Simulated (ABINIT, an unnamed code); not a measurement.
# A GW run on KIO3 (R3c) in ABINIT, with inputs changed

A base run on KIO3 (R3c), then changed inputs.

Calculated with ABINIT 10.8.3; PBEsol and many-body steps on it, plane waves.

### 1. Starting point

The structure is trigonal, space group R3c (No. 161). Conventional cell: a = 6.281 Å, b = 6.281 Å, c = 15.409 Å, α = 90.00°, β = 90.00°, γ = 120.00°. K has 12 O at 2.83 to 3.53 Å nearest. Nearest to I lie 3 O at 1.82 Å. O has 2 I at 1.82 to 2.71 Å and 4 K at 2.83 to 3.53 Å nearest. Farther neighbours and most contacts between anions are not listed.

Structure file:

```cif
data_structure
_symmetry_space_group_name_H-M 'P 1'
_symmetry_Int_Tables_number 1
_cell_length_a 6.2876
_cell_length_b 6.2876
_cell_length_c 6.2876
_cell_angle_alpha 59.932
_cell_angle_beta 59.932
_cell_angle_gamma 59.932
_cell_volume 175.50
loop_
_atom_site_label
_atom_site_type_symbol
_atom_site_fract_x
_atom_site_fract_y
_atom_site_fract_z
_atom_site_occupancy
K1 K 0.24579 0.24579 0.24579 1
K2 K 0.74579 0.74579 0.74579 1
I3 I 0.99590 0.99590 0.99590 1
I4 I 0.49590 0.49590 0.49590 1
O5 O 0.22719 0.74006 0.85343 1
O6 O 0.85343 0.22719 0.74006 1
O7 O 0.74006 0.85343 0.22719 1
O8 O 0.72719 0.35343 0.24006 1
O9 O 0.24006 0.72719 0.35343 1
O10 O 0.35343 0.24006 0.72719 1
```

The cell and positions are those that the Materials Project relaxed with its own functionals (PBE, PBE+U or r2SCAN), kept fixed. Spin-orbit coupling is left out unless a step names it.

### 2. Screening, 2×2×2 mesh, 222 bands, screening to 141.5 eV

This step: ABINIT 10.8.3; RPA screening on PBEsol, plane waves, norm-conserving pseudopotentials.

The RPA dielectric matrix is built and inverted for each q.

The input, run.abi:

```
acell 3*1.0 Angstrom
rprim 
  3.140576631896 1.813212763813 5.136469555108
  -3.140576631896 1.813212763813 5.136469555108
  0.000000000000 -3.626425527694 5.136469555084
ntypat 3
znucl 19 53 8
natom 10
typat 1 1 2 2 3 3 3 3 3 3
xred 
  0.245790140000 0.245790140000 0.245790140000
  0.745790140000 0.745790140000 0.745790140000
  0.995903270000 0.995903270000 0.995903270000
  0.495903270000 0.495903270000 0.495903270000
  0.227187760000 0.740064830000 0.853433150000
  0.853433150000 0.227187760000 0.740064830000
  0.740064830000 0.853433150000 0.227187760000
  0.727187760000 0.353433150000 0.240064830000
  0.240064830000 0.727187760000 0.353433150000
  0.353433150000 0.240064830000 0.727187760000
pp_dirpath "pseudos"
pseudos "K.upf, I.upf, O.upf"
ecut 36
ngkpt 2 2 2
nshiftk 1
shiftk 0 0 0
kptopt 1
chksymbreak 0
istwfk *1
occopt 1
irdwfk 1
optdriver 3
nband 222
ecuteps 5.2
inclvkb 2
awtr 1
symchi 1
indata_prefix "in"
outdata_prefix "out"
tmpdata_prefix "tmp"
```

On the command line:

```console
$ OMP_NUM_THREADS=1 mpirun -n 4 abinit run.abi > log
```

Output:

```text
.Version 10.8.3 of ABINIT. v10.8.2 released Aug 2026.

 Symmetries : space group R3 c (#161); Bravais hR (rhombohedral)
[... echo of the input left out ...]
== DATASET  1 ==================================================================
-   mpi_nproc: 4, omp_nthreads: 1 (-1 if OMP is not activated)

--- !DatasetInfo
iteration_state: {dtset: 1, }
dimensions: {natom: 10, nkpt: 4, mband: 222, nsppol: 1, nspinor: 1, nspden: 1, mpw: 12262, }
cutoff_energies: {ecut:  36.0, pawecutdg:  -1.0, }
electrons: {nelect:   6.80000000E+01, charge:   0.00000000E+00, occopt:   1.00000000E+00, tsmear:   1.00000000E-02, }

 SCREENING: Calculation of the susceptibility and dielectric matrices

 Based on a program developped by R.W. Godby, V. Olevano, G. Onida, and L. Reining.
 Incorporated in ABINIT by V. Olevano, G.-M. Rignanese, and M. Torrent.
.Using double precision arithmetic ; gwpc =  8

[... cell and pseudopotentials left out ...]
--------------------------------------------------------------------------------

 ==== K-mesh for the wavefunctions ====
 Number of points in the irreducible wedge :     4
[... list of points left out ...]
 Together with  6 symmetry operations and time-reversal symmetry
 yields     8 points in the full Brillouin Zone.

 ==== Q-mesh for the screening function ====
 Number of points in the irreducible wedge :     4
[... list of points left out ...]
 Together with  6 symmetry operations and time-reversal symmetry
 yields     8 points in the full Brillouin Zone.

 setmesh: FFT mesh size selected  =    48x   48x   48
          total number of points  =       110592

 vcoul_init : cutoff-mode = AUXILIARY_FUNCTION
 q-points for optical limit:   1
     1)      0.000010    0.000020    0.000030

- screening: taking advantage of time-reversal symmetry
- Maximum band index for partially occupied states nbvw = 34
- Remaining bands to be divided among processors   nbcw = 188
- Number of bands treated by each node ~47

 Number of electrons calculated from density =   68.0000; Expected =   68.0000
 average of density, n =  0.057417
 r_s =    1.6080
 omega_plasma =   23.1140 [eV]

 calculating chi0 at frequencies [eV] :
  1    0.000000E+00    0.000000E+00
  2    0.000000E+00    2.311398E+01

--------------------------------------------------------------------------------
  q-point number  1        q = ( 0.000000, 0.000000, 0.000000) [r.l.u.]
--------------------------------------------------------------------------------
[... chi0 elements left out ...]
 For q-point:  0.000010 0.000020 0.000030
  dielectric constant =   3.4415
  dielectric constant without local fields =   4.0901

  Average fulfillment of the sum rule on Im[epsilon] for q-point    1 :     62.40  [%]
[... wings left out ...]
  q-point number  2        q = ( 0.500000, 0.000000, 0.000000) [r.l.u.]
--------------------------------------------------------------------------------
[... chi0 elements left out ...]
  Average fulfillment of the sum rule on Im[epsilon] for q-point    2 :     67.25  [%]

 [... 2 further q-points ...]
```

Run time: 4 min. Hardware: 4 MPI ranks of Intel Xeon Platinum 8559C (Emerald Rapids), shared host; peak memory 3.3 GiB; 16 min of CPU time.

Numbers from this step:

```yaml
eps_infinity_with_local_fields_on_this_mesh_along_the_program_s_q_direction: 3.442
the_same_without_local_fields: 4.090
plasma_frequency: 23.11 eV
plane_waves_in_the_screening_matrix: 645
```

Local fields lower ε∞ by 16 %. On a Γ-centred mesh this coarse the value itself is usually too large, while a short band sum pulls it down.

### 3. Base

The self-energy is evaluated for the states that the input lists, and the levels follow from it, in one-shot runs by the linearised quasiparticle equation.

This step: G0W0 on PBEsol, plane waves, norm-conserving pseudopotentials.

run.abi: that of step 2 with these lines changed.

```diff
@@ -31,8 +31,15 @@
 irdwfk 1
-optdriver 3
+optdriver 4
 nband 222
+gwcalctyp 0
+ecutsigx 36
+symsigma 1
+nkptgw 1
+kptgw 
+  0.0000000000 0.0000000000 0.0000000000
+bdgw 
+  33 36
 ecuteps 5.2
-inclvkb 2
-awtr 1
-symchi 1
+irdscr 1
+ppmodel 1
 indata_prefix "in"
```

Output:

```text
.Version 10.8.3 of ABINIT. v10.8.2 released Aug 2026.

 Symmetries : space group R3 c (#161); Bravais hR (rhombohedral)
[... echo of the input left out ...]
== DATASET  1 ==================================================================
-   mpi_nproc: 4, omp_nthreads: 1 (-1 if OMP is not activated)

--- !DatasetInfo
iteration_state: {dtset: 1, }
dimensions: {natom: 10, nkpt: 4, mband: 222, nsppol: 1, nspinor: 1, nspden: 1, mpw: 12262, }
cutoff_energies: {ecut:  36.0, pawecutdg:  -1.0, }
electrons: {nelect:   6.80000000E+01, charge:   0.00000000E+00, occopt:   1.00000000E+00, tsmear:   1.00000000E-02, }

 SIGMA: Calculation of the GW corrections

 Based on a program developped by R.W. Godby, V. Olevano, G. Onida, and L. Reining.
 Incorporated in ABINIT by V. Olevano, G.-M. Rignanese, and M. Torrent.
.Using double precision arithmetic ; gwpc =  8

[... cell and pseudopotentials left out ...]
--------------------------------------------------------------------------------

 ==== K-mesh for the wavefunctions ====
 Number of points in the irreducible wedge :     4
[... list of points left out ...]
 Together with  6 symmetry operations and time-reversal symmetry
 yields     8 points in the full Brillouin Zone.

 ==== Q-mesh for screening function ====
 Number of points in the irreducible wedge :     4
[... list of points left out ...]
 Together with  6 symmetry operations and time-reversal symmetry
 yields     8 points in the full Brillouin Zone.

 vcoul_init : cutoff-mode = AUXILIARY_FUNCTION
 q-points for optical limit:   1
     1)      0.000010    0.000020    0.000030
 setmesh: FFT mesh size selected  =    72x   72x   72
          total number of points  =       373248

 Number of electrons calculated from density =   68.0000; Expected =   68.0000
 average of density, n =  0.057417
 r_s =    1.6080
 omega_plasma =   23.1140 [eV]

 === KS Band Gaps ===
  >>>> For spin  1
   Minimum direct gap =   2.8085 [eV], located at k-point      :   0.0000  0.0000  0.0000
   Fundamental gap    =   2.8085 [eV], Top of valence bands at :   0.0000  0.0000  0.0000
                                       Bottom of conduction at :   0.0000  0.0000  0.0000
 SIGMA fundamental parameters:
 PLASMON POLE MODEL  1
 number of plane-waves for SigmaX                12087
 number of plane-waves for SigmaC and W            645
 number of plane-waves for wavefunctions         12087
 number of bands                                   222
 number of independent spin polarizations            1
 number of spinorial components                      1
 number of k-points in IBZ                           4
 number of q-points in IBZ                           4
 number of symmetry operations                       6
 number of k-points in BZ                            8
 number of q-points in BZ                            8
 number of frequencies for dSigma/dE                 9
 frequency step for dSigma/dE [eV]                0.25
 number of omega for Sigma on real axis              0
 max omega for Sigma on real axis  [eV]           0.00
 zcut for avoiding poles [eV]                     0.10

 EPSILON^-1 parameters (SCR file):
 dimension of the eps^-1 matrix on file            645
 dimension of the eps^-1 matrix used               645
 number of plane-waves for wavefunctions         12087
 number of bands                                   222
 number of q-points in IBZ                           4
 number of frequencies                               2
 number of real frequencies                          1
 number of imag frequencies                          1

 matrix elements of self-energy operator (all in [eV])

 Perturbative Calculation

--- !SelfEnergy_ee
iteration_state: {dtset: 1, }
kpoint     : [   0.000,    0.000,    0.000, ]
spin       : 1
KS_gap     :    2.808
QP_gap     :    4.470
Delta_QP_KS:    1.661
data: !SigmaeeData |
     Band     E0 <VxcDFT>   SigX SigC(E0)      Z dSigC/dE  Sig(E)    E-E0       E
       33   1.623 -19.327 -24.481   4.709   0.768  -0.303 -19.669  -0.341   1.282
       34   2.196 -17.146 -20.346   2.789   0.794  -0.260 -17.472  -0.327   1.869
       35   5.004 -13.758  -9.874  -2.255   0.820  -0.220 -12.423   1.335   6.339
       36   5.004 -13.758  -9.874  -2.255   0.820  -0.220 -12.423   1.335   6.339

== END DATASET(S) ==============================================================
================================================================================

 -outvars: echo values of variables after computation  --------
           etotal      0.0000000000E+00
            nband         222
             nkpt           4
          spgroup         161
 [... the other variables as echoed above ...]

 Calculation completed.
```

Wall time 29 s (4 MPI ranks); peak memory 2.5 GiB.

This step gave:

- G0W0 gap on the points computed: 4.470 eV
- starting gap on the mesh: 2.808 eV
- k of the valence top: 0, 0, 0
- k of the conduction bottom: 0, 0, 0
- Z at the valence top: 0.794
- Z at the conduction bottom: 0.82
- least direct G0W0 gap on the computed points: 4.470 eV

The gap on the mesh goes from 2.81 eV to 4.47 eV, a correction of +1.66 eV.

### 4. More bands than the file holds

run.abi: that of step 3 with these lines changed.

```diff
@@ -32,3 +32,3 @@
 optdriver 4
-nband 222
+nband 1488
 gwcalctyp 0
```

Output:

```text
.Version 10.8.3 of ABINIT. v10.8.2 released Aug 2026.

 Symmetries : space group R3 c (#161); Bravais hR (rhombohedral)
================================================================================
 Values of the parameters that define the memory need of the present run
     intxc =       0    ionmov =       0      iscf =       7    lmnmax =       6
     lnmax =       6     mgfft =      72  mpssoang =       3    mqgrid =    3001
     natom =      10  nloc_mem =       1    nspden =       1   nspinor =       1
    nsppol =       1      nsym =       6    n1xccc =    2501    ntypat =       3
    occopt =       1   xclevel =       2
-    mband =        1488        mffmem =           1         mkmem =           1
       mpw =       12262          nfft =      373248          nkpt =           4
================================================================================
  Rough estimation (10% accuracy) of disk space for files :
================================================================================

--------------------------------------------------------------------------------
------------- Echo of variables that govern the present computation ------------
--------------------------------------------------------------------------------
 -outvars: echo values of preprocessed input variables --------
            acell      1.8897261259E+00  1.8897261259E+00  1.8897261259E+00 Bohr

             bdgw          33      36
      chksymbreak           0
             ecut      3.60000000E+01 Hartree
          ecuteps      5.20000000E+00 Hartree
         ecutsigx      3.60000000E+01 Hartree
          ecutwfn      3.60000000E+01 Hartree
-          fftalg         312
           irdscr           1
           irdwfk           1

              ixc     -116133
[...]
R(1)=  5.9348297  3.4264755  9.7065207  G(1)=  0.0842484  0.0486408  0.0343412
 R(2)= -5.9348297  3.4264755  9.7065207  G(2)= -0.0842484  0.0486408  0.0343412
 R(3)=  0.0000000 -6.8529511  9.7065207  G(3)=  0.0000000 -0.0972817  0.0343412
 Unit cell volume ucvol=  1.1843246E+03 bohr^3
 Angles (23,13,12)=  5.99318703E+01  5.99318703E+01  5.99318703E+01 degrees

--- Pseudopotential description ------------------------------------------------
- K Generated using ONCVPSP code by D. R. Hamann
- 19.00000   9.00000  180301                  znucl, zion, pspdat
12 -116133 2 -1 2250                          pspcod,pspxc,lmax,lloc,mmax
     nproj     2     2     2
  pspatm : epsatm=    8.32504554
         --- l  ekb(1:nproj) -->
[...]
pspatm: atomic psp has been read  and splines computed

- I Generated using ONCVPSP code by D. R. Hamann
- 53.00000   7.00000  180301                  znucl, zion, pspdat
12 -116133 2 -1 1182                          pspcod,pspxc,lmax,lloc,mmax
     nproj     2     2     2
  pspatm : epsatm=   18.14238455
         --- l  ekb(1:nproj) -->
[...]
pspatm: atomic psp has been read  and splines computed

- O Generated using ONCVPSP code by D. R. Hamann
-  8.00000   6.00000  180301                  znucl, zion, pspdat
12 -116133 2 -1 936                           pspcod,pspxc,lmax,lloc,mmax
     nproj     2     2     1
  pspatm : epsatm=    6.22910120
         --- l  ekb(1:nproj) -->
             0    6.050032    0.820363
             1   -4.739617   -1.153841
             2   -1.335834
 pspatm: atomic psp has been read  and splines computed

   6.14104378E+03                                ecore*ucvol(ha*bohr**3)
--------------------------------------------------------------------------------

--- !ERROR
message: |
    Number of bands stored WFK file is less than required.
    WFK mband: 544, self-energy nband: 1488

--- !ERROR
message: |
    Number of bands stored WFK file is less than required.
    WFK mband: 544, self-energy nband: 1488

--- from the log ---
Number of bands stored WFK file is less than required.
    WFK mband: 544, self-energy nband: 1488
```

Run time: 3 s. Hardware: 4 MPI ranks; peak memory 0.16 GiB.

The run stopped with an error after 3 s.

The program's words: Number of bands stored WFK file is less than required. WFK mband: 544, self-energy nband: 1488

The fault put into this input: more bands than the file holds.

### 5. The runs together

Times are wall times on 4 MPI ranks of Intel Xeon Platinum 8559C (Emerald Rapids), shared host, good to a factor of about two. A run's time includes the screening step that it read.

| run | mesh | bands | screening cutoff (eV) | DFT gap (eV) | gap on the mesh (eV) | direct (eV) | ε∞ used | time |
| --- | --- | --- | --- | --- | --- | --- | --- | --- |
| base | 2×2×2 | 222 | 141.5 | 2.808 | 4.470 | 4.470 | 3.44 | 4.5 min |

### 6. Results

```json
{
  "base": "4.470 eV",
  "known limits": "not at the basis limit; no spin-orbit coupling; coarse k mesh"
}
```

In words: Bands and cutoff are finite, so the gap is not at the basis limit. The miss can reach some tenths of an eV and take either sign; the mesh is an error of its own. In the G0W0 run levels were corrected at 1 k point alone, so a gap called «on the mesh» is the least over those, and an edge elsewhere would be missed. The 2×2×2 mesh is coarse for this cell, which bears on the long-range parts of exchange and screening. The many-body steps are scalar-relativistic: spin-orbit coupling is not in them.

[Paths, hosts, dates, memory and timing lines, banners, echoed tables and standing remarks are left out of the program output.]

[Logs are printed without paths, hosts, clocks, repeated set-up lines and the standing remarks that a program may print on its own settings, such as how far it seeks lower states.]

[Runs of the session that timed out or met a known fault of the program may be left out.]

[Hosts, paths, dates, database ids (printed as entryN), source tags and the programs' standing remarks are cut or masked in the printed files.]

[G0W0 gaps are taken among the corrected bands and points alone; a level outside them can change the order at an edge.]

[Where the unnamed code stands beside ABINIT at settings called matched, ABINIT's density can come from a denser mesh and the files from another edition; pairs whose starting gaps differed by over 0.03 eV were left out, so agreement reads better than it is.]
